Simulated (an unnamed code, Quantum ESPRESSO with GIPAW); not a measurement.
**19F and 7Li NMR of LiF, calculated**

The task is to compute NMR shifts of LiF site by site and to simulate its spectra.

Method: DFT, PBEsol, plane-wave PAW (pslibrary 1.0.0 recipes), scalar-relativistic, GIPAW; a patched development version of the program, in Quantum ESPRESSO with GIPAW 8.0dev (patched build).

## 1. The structure

It takes space group P6_3mc (No. 186, hexagonal). The conventional cell has a = 3.061 Å, b = 3.061 Å, c = 4.807 Å, α = 90.00°, β = 90.00°, γ = 120.00°. Nearest to F lie 4 Li at 1.85 to 1.86 Å. Nearest to Li lie 4 F at 1.85 to 1.86 Å. Farther neighbours and most contacts between anions are not listed.

The cell is a computed entry of the Materials Project; it need not be the form that is stable at ambient conditions.

## 2. Self-consistent run

First the ground state. The response equations take the occupied wavefunctions as exact, so conv_thr is set much tighter than for an energy. No empty states are asked for: the response is solved without them. The mesh has a spacing of 0.34 Å⁻¹ at most. The PAW files were made with ld1.x from the pslibrary 1.0.0 recipes, with GIPAW reconstruction switched on (the recipe of F slightly mended, as the packaged one fails to give a sound file).

File scf.in:

```
&control
  calculation = 'scf'
  prefix = 'x'
  outdir = './tmp/'
  pseudo_dir = './'
/
&system
  ibrav = 0
  nat = 4
  ntyp = 2
  ecutwfc = 55
  ecutrho = 330
  nbnd = 10
/
&electrons
  conv_thr = 1.0d-10
  mixing_beta = 0.7
  electron_maxstep = 100
/
ATOMIC_SPECIES
  F 18.998 F.pbesol-n-kjpaw_psl.1.0.0-gipaw.UPF
  Li 6.940 Li.pbesol-sl-kjpaw_psl.1.0.0-gipaw.UPF
CELL_PARAMETERS angstrom
  3.06093982 0.00000000 0.00000000
  -1.53046991 2.65085164 0.00000000
  0.00000000 0.00000000 4.80732457
ATOMIC_POSITIONS crystal
  F 0.66666667 0.33333333 0.49384374
  F 0.33333333 0.66666667 0.99384374
  Li 0.66666667 0.33333333 0.88115426
  Li 0.33333333 0.66666667 0.38115426
K_POINTS automatic
  7 7 4 0 0 0
```

Command:

```console
mpirun -np 4 pw.x -nk 4 -in scf.in > scf.out
```

Log:

```text
using ibrav=0 with symmetry is DISCOURAGED, use correct ibrav instead

     bravais-lattice index     =            0
     lattice parameter (alat)  =       5.7843  a.u.
     unit-cell volume          =     263.2330 (a.u.)^3
     number of atoms/cell      =            4
     number of atomic types    =            2
     number of electrons       =        20.00
     number of Kohn-Sham states=           10
     kinetic-energy cutoff     =      55.0000  Ry
     charge density cutoff     =     330.0000  Ry
     scf convergence threshold =      1.0E-10
     mixing beta               =       0.7000
     number of iterations used =            8  plain     mixing
     Exchange-correlation= SLA-PW-PSX-PSC
                           (   1   4  10   8   0   0   0)
[...]
F                 7.00    18.99800     F ( 1.00)
     Li                3.00     6.94000     Li( 1.00)

     12 Sym. Ops. (no inversion) found ( 6 have fractional translation)
[...]
number of k points=    24
[...]
Dense  grid:    26609 G-vectors     FFT dimensions: (  36,  36,  54)

     Smooth grid:    14485 G-vectors     FFT dimensions: (  27,  27,  48)

     Check: negative core charge=   -0.000003

     Initial potential from superposition of free atoms

     starting charge      19.9904, renormalised to      20.0000
     Starting wfcs are   18 randomized atomic wfcs

     Self-consistent Calculation

     iteration #  1     ecut=    55.00 Ry     beta= 0.70
     Davidson diagonalization with overlap
     ethr =  1.00E-02,  avg # of iterations =  1.0

     total energy              =    -147.75275855 Ry
     estimated scf accuracy    <       0.36052770 Ry

     iteration #  2     ecut=    55.00 Ry     beta= 0.70
     Davidson diagonalization with overlap
     ethr =  1.80E-03,  avg # of iterations =  3.5

     total energy              =    -147.85893659 Ry
     estimated scf accuracy    <       0.31825871 Ry

     iteration #  3     ecut=    55.00 Ry     beta= 0.70
     Davidson diagonalization with overlap
     ethr =  1.59E-03,  avg # of iterations =  2.0

     total energy              =    -147.92010012 Ry
     estimated scf accuracy    <       0.00196739 Ry

[...]
total energy              =    -147.92230310 Ry
[...]
iteration # 10     ecut=    55.00 Ry     beta= 0.70
     Davidson diagonalization with overlap
     ethr =  4.36E-12,  avg # of iterations =  1.2

     total energy              =    -147.92230310 Ry
     estimated scf accuracy    <          5.1E-10 Ry

     iteration # 11     ecut=    55.00 Ry     beta= 0.70
     Davidson diagonalization with overlap
     ethr =  2.56E-12,  avg # of iterations =  2.2

     End of self-consistent calculation
     [one-electron energies left out]

!    total energy              =    -147.92230310 Ry
     total all-electron energy =      -428.778316 Ry
     estimated scf accuracy    <          1.3E-12 Ry

     The total energy is the sum of the following terms:
     one-electron contribution =     -67.48117552 Ry
     hartree contribution      =      41.09675103 Ry
     xc contribution           =     -26.19373519 Ry
     ewald contribution        =     -74.10675339 Ry
     one-center paw contrib.   =     -21.23739004 Ry

     convergence has been achieved in  11 iterations
[...]
JOB DONE.
```

It converged in 11 cycles to an estimated accuracy of 1e-12 Ry, on 24 irreducible k-points.

## 3. Magnetic response

A uniform field breaks periodicity, so gipaw.x applies it as a wave of small q and takes the limit. It solves for the first-order states, builds the induced current and gets the field at each nucleus by Biot–Savart; the PAW spheres add what the smooth waves miss near the nuclei. pawproj makes the reconstruction use the PAW data sets' own projectors.

File nmr.in:

```
&inputgipaw
  job = 'nmr'
  prefix = 'x'
  tmp_dir = './tmp/'
  restart_mode = 'from_scratch'
  verbosity = 'low'
  q_gipaw = 0.01
  spline_ps = .true.
  conv_threshold = 1.0d-11
  use_nmr_macroscopic_shape = .false.
  pawproj(1) = .true.
  pawproj(2) = .true.
/
```

Command:

```console
mpirun -np 4 gipaw.x -in nmr.in > nmr.out
```

Log:

```text
[banner, memory and clock lines left out]
[a note of our patched build left out]

     Parallelizing q-star over 1 images

     IMPORTANT: XC functional enforced from input :
     Exchange-correlation= PBESOL
                           (   1   4  10   8   0   0   0)
     Any further DFT definition will be discarded
     Please, verify this is what you really want

     Check: negative core charge=   -0.000003
[...]
WARNING: some symmetry operations do not permute x, y and z, so the susceptibility and the shape term are
     wrong: all shieldings move alike (in wurtzite BN nosym gave 13 and 6 ppm more at 3 and 6 points an axis).
     Run pw.x with nosym, and raise the mesh until the susceptibility stays

     alpha_pv=     79.4655 eV

     spline_ps is .false., expect some extrapolation errors

     q-space interpolation up to    66.00 Rydberg

     GIPAW job: nmr
     NMR macroscopic correction: no
[...]
Computing the magnetic susceptibility     isolve=0    ethr=  0.1000E-10
     Starting from scratch
     k-point #    1 of    24      pool #  1
[...]
End of magnetic susceptibility calculation

     f-sum rule (1st term):
           -15.0971         -0.0000          0.0000
            -0.0000        -15.0971          0.0000
             0.0000         -0.0000        -15.0909

     f-sum rule (2nd term):
            -0.6629          0.0000         -0.0000
             0.0000         -0.6629          0.0000
            -0.0000          0.0000         -0.6690

     f-sum rule (should be   -15.7549):
           -15.7599         -0.0000         -0.0000
            -0.0000        -15.7599          0.0000
            -0.0000         -0.0000        -15.7599

[... susceptibilities left out ...]
     Contributions to the NMR chemical shifts: -------------------------------

     Macroscopic shape contribution in ppm:                    0.00
             0.0000          0.0000          0.0000
             0.0000          0.0000          0.0000
             0.0000          0.0000          0.0000

     Core contribution in ppm:

     Atom  1  F   pos: (  0.500000  0.288675  0.775601)  core sigma:         305.83
     Atom  2  F   pos: ( -0.000000  0.577350  1.560870)  core sigma:         305.83
     Atom  3  Li  pos: (  0.500000  0.288675  1.383887)  core sigma:           0.00
     Atom  4  Li  pos: ( -0.000000  0.577350  0.598618)  core sigma:           0.00

     Bare contribution in ppm:

     Atom  1  F   pos: (  0.500000  0.288675  0.775601)  bare sigma:         103.78
[...]
Atom  2  F   pos: ( -0.000000  0.577350  1.560870)  bare sigma:         103.78
[...]
Atom  3  Li  pos: (  0.500000  0.288675  1.383887)  bare sigma:          14.02
[...]
Atom  4  Li  pos: ( -0.000000  0.577350  0.598618)  bare sigma:          14.02
[...]
Diamagnetic contribution in ppm:

     Atom  1  F   pos: (  0.500000  0.288675  0.775601)  dia sigma:          43.45
[...]
Atom  2  F   pos: ( -0.000000  0.577350  1.560870)  dia sigma:          43.45
[...]
Atom  3  Li  pos: (  0.500000  0.288675  1.383887)  dia sigma:          69.23
[...]
Atom  4  Li  pos: ( -0.000000  0.577350  0.598618)  dia sigma:          69.23
[...]
Paramagnetic contribution in ppm:

     Atom  1  F   pos: (  0.500000  0.288675  0.775601)  para sigma:         209.04
[...]
Atom  2  F   pos: ( -0.000000  0.577350  1.560870)  para sigma:         209.04
[...]
Atom  3  Li  pos: (  0.500000  0.288675  1.383887)  para sigma:          -2.04
[...]
Atom  4  Li  pos: ( -0.000000  0.577350  0.598618)  para sigma:          -2.04
[...]
Paramagnetic US occ-occ contribution in ppm:

     Atom  1  F   pos: (  0.500000  0.288675  0.775601)  para_oo sigma:          -0.95
[...]
Atom  2  F   pos: ( -0.000000  0.577350  1.560870)  para_oo sigma:          -0.95
[...]
Atom  3  Li  pos: (  0.500000  0.288675  1.383887)  para_oo sigma:          -0.01
[...]
Atom  4  Li  pos: ( -0.000000  0.577350  0.598618)  para_oo sigma:          -0.01
[...]
Paramagnetic US L_R Q_R contribution in ppm:

     Atom  1  F   pos: (  0.500000  0.288675  0.775601)  para_lq sigma:        -299.71
[...]
Atom  2  F   pos: ( -0.000000  0.577350  1.560870)  para_lq sigma:        -299.71
[...]
Atom  3  Li  pos: (  0.500000  0.288675  1.383887)  para_lq sigma:          -0.30
[...]
Atom  4  Li  pos: ( -0.000000  0.577350  0.598618)  para_lq sigma:          -0.30
[...]
Total NMR chemical shifts in ppm: ---------------------------------------
     (adopting the Simpson convention for anisotropy and asymmetry)-----------

     Atom  1  F   pos: (  0.500000  0.288675  0.775601)  Total sigma:         361.43
           361.3077          0.0000          0.0000
             0.0000        361.3077         -0.0000
             0.0000         -0.0000        361.6710

     F       1    anisotropy:      0.36    eta:    0.0000
[...]
Atom  2  F   pos: ( -0.000000  0.577350  1.560870)  Total sigma:         361.43
[... its tensor is left out ...]
     Atom  3  Li  pos: (  0.500000  0.288675  1.383887)  Total sigma:          80.89
            81.1783          0.0000          0.0000
             0.0000         81.1783         -0.0000
             0.0000         -0.0000         80.3185

     Li      3    anisotropy:     -0.86    eta:    0.0000
[...]
Atom  4  Li  pos: ( -0.000000  0.577350  0.598618)  Total sigma:          80.89
[... its tensor is left out ...]
```

The f-sum rule is met to 0.0050 of 15.8 (0.03 %). Converged shieldings require that this miss be small, but a small miss does not prove them. gipaw.x warns that with these symmetry operations the susceptibility and the shape term are unreliable; the other terms are not touched.

From the symmetric part of each tensor, with principal values σ11 ≤ σ22 ≤ σ33: σ_iso is their mean, the span is σ33 − σ11 and the skew 3(σ_iso − σ22)/span. (gipaw.x prints an anisotropy in another convention.)

| site | atom no. | atoms in cell | σ_iso (ppm) | span (ppm) | skew |
| --- | --- | --- | --- | --- | --- |
| F | 1 | 2 | 361.4 | 0.4 | 1.00 |
| Li | 3 | 2 | 80.89 | 0.86 | -1.00 |

The macroscopic shape term is switched off. For a spherical sample the valence susceptibility of this run would add about 6 ppm to every site, a rough estimate, since the susceptibility converges slowly and lacks part of the PAW terms, above all in hexagonal and trigonal cells. Differences within the crystal don't depend on it, but shieldings of different compounds can't be compared to better than a few ppm without it.

An axis of order three or more runs through F and Li, so two principal values coincide and the skew is ±1.

## 4. Electric field gradients

7Li has a quadrupole moment, which couples to the field gradient and broadens the lines. The gradient is a property of the ground-state density and needs no response; it is taken from a second code that counts the whole PAW charge. C_Q = eQV_zz/h, with Q = -0.0401 barn for 7Li.

This step: DFT, PBEsol, plane-wave PAW, default files (PAW set soft_2), scalar-relativistic, field gradients (unnamed code), on the same atoms.

File input.yaml:

```yaml
crystal:
  lattice:
    - [3.0609398175, 0.0, 0.0]
    - [-1.5304699087, 2.6508516414, 0.0]
    - [0.0, 0.0, 4.80732457]
  atoms:
    - { symbol: F, position: [0.6666666667, 0.3333333333, 0.49384374] }
    - { symbol: F, position: [0.3333333333, 0.6666666667, 0.99384374] }
    - { symbol: Li, position: [0.6666666667, 0.3333333333, 0.88115426] }
    - { symbol: Li, position: [0.3333333333, 0.6666666667, 0.38115426] }
kpoints:
  mp_grid: { grid: [7, 7, 4] }
scf:
  occupations: { method: fixed }
hamiltonian:
  xc: pbesol
  pseudopotentials: { kind: paw, frozen_core: stored }
output:
  forces: false
  stress: false
  efg: { quadrupole_moments_barn: { Li: -0.0401 } }
```

Command:

```console
dft run input.yaml --threads 4 --pin off --max-ram 8192MiB --backend cpu --events-out ev --progress --plain --runs-dir out
```

Log:

```text
[... set-up, SCF cycles and energies left out ...]
--- PAW observables at the nuclei: V_zz in 10²¹ V/m², potentials from the cell's mean, atoms counted from 1 ---
  atom   1  F  V_zz =    -0.064378   η = 0.0000   by run symmetry: allowed
  atom   2  F  V_zz =    -0.064378   η = 0.0000   by run symmetry: allowed
  atom   3  Li V_zz =    +0.021989   η = 0.0000   by run symmetry: allowed   C_q = -0.0213 MHz
  atom   4  Li V_zz =    +0.021989   η = 0.0000   by run symmetry: allowed   C_q = -0.0213 MHz
[the lines on potentials at the nuclei are left out]
```

Wall time 0.44 s (4 threads); peak memory 0.27 GiB; 1.2 s of CPU time.

Among nuclei of half-integer spin the second-order effect is largest for 7Li on Li (spin 3/2, C_Q -0.02 MHz): at 9.4 T it moves the centre of gravity of the MAS line by -4.7e-4 ppm from δ_iso, and by a quarter of that at twice the field, by δ_Q = −(3/40)(C_Q/ν0)²(1 + η²/3)[I(I+1) − 3/4]/[I²(2I−1)²] × 10⁶ ppm with ν0 = 155.6 MHz.

## 5. NMR parameters by site

A shielding is counted from the bare nucleus and a shift from a reference compound, with the opposite sign. A fitted line does better than one reference, as its slope takes up part of the functional's error. For ¹H and ⁷Li, with little paramagnetic shielding, slope and scatter come mostly from geometry, vibration and the shape term.

Shifts follow from reference lines fitted to measured solids with this functional and these files. 19F: δ = (91.4 − σ) / 1.246, zero at CFCl3, fitted to 13 measured values, from BaF2, BaLiF3, CdF2, InF3, K3YF6, KF, MgF2, NaF and YF3 and others, with a scatter of 7.1 ppm r.m.s. (this compound left out) (CaF2, LaF3 and ScF3 fall off this line, as semilocal functionals put their cations' empty d or f shells too low, and are left out), on σ without the shape term; 7Li: δ = (87.51 − σ), zero at aqueous Li+, fitted to 7 measured values, from Li2CO3, Li2O, Li2S, Li2Si2O5, LiBr, LiCl and LiPF6, with a scatter of 1.0 ppm r.m.s. (this compound left out), with σ taken with the shape term of a sphere (5.5 ppm here). Kinds of site that fitted badly were split off after the misses were seen, so the scatter is that of the points kept.

Covalently bonded atoms count as neighbours within 1.18 times the sum of their radii. Otherwise a cation's neighbours lie within 1.2 times its shortest bond (1.3 for large cations, each anion's radius taken off where they differ), and an anion's are the cations that count it.

| site | atom no. | atoms in cell | surroundings | bonds (Å) | δ_iso (ppm) | C_Q (MHz) | η_Q |
| --- | --- | --- | --- | --- | --- | --- | --- |
| F | 1 | 2 | bound to Li4 | 1.85 to 1.86 | -216.8 | - | - |
| Li | 3 | 2 | LiF4 | 1.85 to 1.86 | 1.08 | -0.021 | 0.00 |

Simulated spectrum, 19F MAS at 100 kHz, 20 T (801.6 MHz), lines broadened by 2 ppm; rigid lattice, with dipolar and J couplings left out: a single narrow line at -216.8 ppm.

Simulated spectrum, 7Li fast MAS, 23.5 T (388.9 MHz), central transition to second order, lines broadened by 0.5 ppm; rigid lattice, with dipolar and J couplings and satellite transitions left out: a single narrow line at 1.09 ppm.

## 6. What the settings change

Each row names what was changed: another mesh tests the sampling of the zone; another cutoff tests the basis; another file of one element tests how much hangs on the way the file is built; non-relativistic files show the scalar-relativistic share.

Changes of σ_iso (ppm) against the run above (PBEsol, cutoffs 55 and 330 Ry, mesh 7×7×4). A run is marked as doubtful where the f-sum miss passes 0.015 electrons, or that much for each three atoms in larger cells (with Tl, Pb, Hg, Bi or Sn a third of that, or a mesh spacing over 0.26 Å⁻¹), or where the susceptibility is unphysically large.

| run | f-sum miss | F | Li |
| --- | --- | --- | --- |
| mesh 9×9×5 | 0.0050 | +0.0 | +0.00 |
| cutoffs 35 and 330 Ry (marked) | 0.081 | +1.3 | +0.03 |
| file Li.pbesol-s-kjpaw, cutoffs 115 and 690 Ry | 2.0e-4 | -0.7 | -0.06 |
| mesh 4×4×2 (coarse on purpose) | 0.0077 | -1.2 | -0.02 |
| non-relativistic files | 0.0050 | -0.1 | -0.02 |

The largest move is +1.3 ppm, on F, from cutoffs 35 and 330 Ry.

## 7. Outcome

| Quantity | Value |
| --- | --- |
| 19F shift | -216.8 ppm |
| 7Li shift | 1.08 ppm |
| 7Li size of C_Q | 0.021 MHz |

What this shows: 19F has one site (bound to Li4), with isotropic shift -216.8 ppm. 7Li has one site (LiF4), with isotropic shift 1.08 ppm and C_Q -0.02 MHz. Going to mesh 9×9×5 changes no isotropic shielding by more than 0.0087 ppm, so the main run is converged in that respect. A higher cutoff was not carried through on these files. The run with mesh 4×4×2 is off by 1.2 ppm on F. This build of gipaw.x prints that it is not audited and that its numbers are no references by themselves. It also reports spline_ps as false although the input sets it; why was not traced. The field gradients use PAW files made for PBE. The sphere term behind these shifts is unreliable in hexagonal and trigonal cells, by up to a few ppm.

[Banner, clock, file and message-heading lines were taken out of the pw.x and gipaw.x logs.]

[Logs are printed without paths, hosts, clocks, repeated set-up lines and the standing remarks that a program may print on its own settings, such as how far it seeks lower states.]

[Hosts, paths, dates, database ids (printed as entryN), source tags and the programs' standing remarks are cut or masked in the printed files.]

[Where no reference line passes its bar on scatter, no shift is given, so a measured shift of this compound may stand uncompared.]
